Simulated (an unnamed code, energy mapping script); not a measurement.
# Spin model of MnSe in the rock-salt structure from collinear orders, part 2 of 2

Aim: the exchange couplings of MnSe in the rock-salt structure from the energies of a few collinear orders, and the ordering temperature that they give.

PBE with U = 1.32 eV on Mn d, ortho-atomic projectors; plane waves, U on orthogonalised atomic orbitals unless named otherwise, collinear spin, no spin–orbit coupling.

So far. Step 9 (Uncompensated ++− start in cell C (6 atoms)): The run ends ferrimagnetic, 49.48 meV a magnetic atom below the parallel order of its cell (energies taken at zero occupation width, not the printed F). Step 10 (Run 7 (parallel; cell D, 6 atoms)): The run ends ferromagnetic. For each magnetic atom its energy differs from the parallel run of the first cell by 0.41 meV, an error that one common reference would have brought in.

**11. Uncompensated ++− start in cell D (6 atoms)**

This order reverses 6.67 of the 12 neighbours at 3.88 Å, 2.67 of the 6 neighbours at 5.48 Å and 8 of the 24 neighbours at 6.71 Å, counted for an average magnetic atom.

Input file input.yaml:

```yaml
crystal:
  lattice:
    - [0.0, -2.74061602, -2.74061602]
    - [-5.48123204, 0.0, 0.0]
    - [2.74061602, 5.48123204, -2.74061602]
  atoms:
    - { symbol: Mn, position: [0.666666667, 0.666666667, 0.333333333], spin: 4.5 }
    - { symbol: Mn, position: [0.333333333, 0.333333333, 0.666666667], spin: 4.5 }
    - { symbol: Mn, position: [0.0, 0.0, 0.0], spin: -4.5 }
    - { symbol: Se, position: [0.666666667, 0.166666667, 0.333333333] }
    - { symbol: Se, position: [0.333333333, 0.833333333, 0.666666667] }
    - { symbol: Se, position: [0.0, 0.5, 0.0] }
magnetization:
  spin_polarized: true
kpoints:
  mp_grid: { grid: [6, 6, 6] }
hamiltonian:
  xc: pbe
  hubbard:
    sites:
      - { species: Mn, l: d, u_eff: 1.32 }
      - { site: 0, l: d, u_eff: 1.32, starting_ns: [{ spin: up, occupation_matrix: mn1_major }, { spin: down, occupation_matrix: mn1_minor }] }
      - { site: 1, l: d, u_eff: 1.32, starting_ns: [{ spin: up, occupation_matrix: mn1_major }, { spin: down, occupation_matrix: mn1_minor }] }
      - { site: 2, l: d, u_eff: 1.32, starting_ns: [{ spin: up, occupation_matrix: mn1_minor }, { spin: down, occupation_matrix: mn1_major }] }
    projectors: ortho-atomic
    occupation_matrices:
      mn1_major:
        matrix:
          - [0.988, 0.0, 0.0, 0.0, 0.0]
          - [0.0, 0.998, 0.0, 0.0, 0.0]
          - [0.0, 0.0, 0.998, 0.0, 0.0]
          - [0.0, 0.0, 0.0, 0.988, 0.0]
          - [0.0, 0.0, 0.0, 0.0, 0.998]
      mn1_minor:
        matrix:
          - [0.137, 0.0, 0.0, 0.0, 0.0]
          - [0.0, 0.039, 0.0, 0.0, 0.0]
          - [0.0, 0.0, 0.039, 0.0, 0.0]
          - [0.0, 0.0, 0.0, 0.137, 0.0]
          - [0.0, 0.0, 0.0, 0.0, 0.039]
scf:
  occupations: { method: fermi_dirac, width: 0.05 }
output:
  eigenvalues: true
```

Run with:

```console
$ dft run input.yaml --threads 4 --pin off --max-ram 8192MiB --backend cpu --events-out ev --progress --plain --runs-dir out
```

Elapsed: 30 s, on 4 threads of Arm Neoverse N1, shared host; peak memory 0.93 GiB.

The run ends ferrimagnetic, 71.23 meV a magnetic atom below the parallel order of its cell.

**12. Mapping onto a Heisenberg model**

Each energy difference is a sum of couplings weighted by the pairs that the order reverses. A few near shells are fitted to the differences by least squares. Energies are those extrapolated to zero occupation width, not the free energies F.

The orders side by side; each is measured from the parallel order in the same cell and on the same mesh:

```csv
order,atoms,energy (meV a magnetic atom),moments (μB),moments kept as typed,"opposed neighbours at 3.88, 5.48, 6.71 Å"
parallel in cell A,4,0.00,4.47,yes,"0, 0, 0"
compensated +− in cell A,4,-104.12,4.34,yes,"6, 6, 12"
parallel in cell B,4,0.00,4.47,yes,"0, 0, 0"
compensated +− in cell B,4,-31.17,4.44,yes,"8, 0, 16"
parallel in cell C,6,0.00,4.47,yes,"0, 0, 0"
uncompensated ++− in cell C,6,-49.48,4.39 to 4.44,yes,"5.33, 1.33, 16"
parallel in cell D,6,0.00,4.47,yes,"0, 0, 0"
uncompensated ++− in cell D,6,-71.23,4.34 to 4.42,yes,"6.67, 2.67, 8"
```

Fitted to E = −Σ J e·e over ordered pairs of unit vectors (J > 0 favours parallel moments):

```csv
pair,distance (Å),neighbours,J (meV)
Mn–Mn,3.88,12,-2.10
Mn–Mn,5.48,6,-6.69
Mn–Mn,6.71,24,-0.106
```

Adding the shell at 7.75 Å gives -1.6, -6.7, -0.17 and -0.84 meV and a mean-field temperature of 235 K, an exact solve that tests nothing.

Limits of this fit: some orders are gapless and others have a gap.

In mean field these couplings order at 310 K, at q = (0.50, 0.50, 0.50) in fractions of the conventional cell's reciprocal vectors, and give a Curie–Weiss temperature of -525 K.

**13. Finite temperature**

Mean field ignores fluctuations and overstates the ordering temperature, so the model is also sampled. The heat capacity peaks where order sets in.

Classical unit spins with these couplings on 8×8×4 copies of a cell that holds the lowest order (512 spins), heat-bath sweeps, cooled from random directions, 1009 sweeps to settle and 3027 measured at each temperature, averaged over 4 runs.

```csv
T (K),order along the lowest pattern,net moment,heat capacity (k_B a spin)
37.3,0.35,0.01,1.02
63.7,0.43,0.01,1.06
103,0.36,0.01,1.20
130,0.38,0.01,1.25
156,0.36,0.02,1.40
196,0.27,0.02,1.74
209,0.26,0.02,1.93
222,0.22,0.02,1.79
249,0.16,0.02,1.16
275,0.12,0.02,0.66
315,0.09,0.02,0.36
342,0.08,0.02,0.29
```

The smoothed heat capacity peaks at 209 K. The order column follows one pattern alone; equivalent domains or another pattern share the rest.

**14. Outcome**

```
lowest order tried                    : compensated +− in cell A
largest fitted value, Mn–Mn at 5.48 Å : -6.69 meV
ordering temperature, mean field      : 310 K
heat-capacity peak, Monte Carlo       : 209 K
```

**Reading.** Of the orders tried, MnSe in the rock-salt structure prefers the order “compensated +− in cell A” under PBE+U (1.32 eV), with 6 of 12 neighbours at 3.88 Å, 6 of 6 neighbours at 5.48 Å and 12 of 24 neighbours at 6.71 Å opposed. The largest fitted coupling is the Mn–Mn pair at 5.48 Å, antiferromagnetic at -6.7 meV, across a ligand at about 180°. The orders also reverse pairs at 7.75 Å, which are not fitted, so the fitted values hold their part too. With 4 differences for 3 couplings the fit misses by 5.8 meV at most, which is not small: farther shells, terms beyond the Heisenberg form or the mesh can cause that. In the fitted orders moments change by up to 3.1 % against the parallel run of the same cell, so their size stays put. One more shell, at 7.75 Å, moves the mean-field temperature from 310 to 235 K, so the temperatures, and any agreement with experiment, hang on where the fit is cut. The fit is in doubt: some orders are gapless and others have a gap. The couplings are then rough, the small ones most of all. Monte Carlo puts the peak at 0.67 of the mean-field temperature, since mean field leaves out fluctuations. In tests on simple cubic and body-centred models such peaks lay 5 to 6 % under the bulk value. On cooling, the order along the one computed pattern stays at or under 0.49: the model settles in an equivalent domain, a degenerate mixture or another order. The cell was built from a prototype and relaxed; a distortion that needs a larger cell, or another structure that the compound may prefer, is not captured.

Calculation against experiment:

| quantity | measured | PBE+U (1.32 eV), Monte Carlo |
| --- | --- | --- |
| ordering temperature (spin model) (K) | 130 | 209 (+60.8 %) |

Measured values from arxiv:1410.6562 (2014).

**Verdict.** The ordering temperature is off by +60.8 %: a clear miss.

[Logs and program files are shortened in this print: banners, set-up blocks, solver, clock and traceback lines can be left out without a mark of their own.]

[Logs are printed without paths, hosts, clocks, repeated set-up lines and the standing remarks that a program may print on its own settings, such as how far it seeks lower states.]

[Hosts, paths, dates, database ids (printed as entryN), source tags and the programs' standing remarks are cut or masked in the printed files.]

[Where a cell is said to come from a database of computed structures, the database is the Materials Project.]
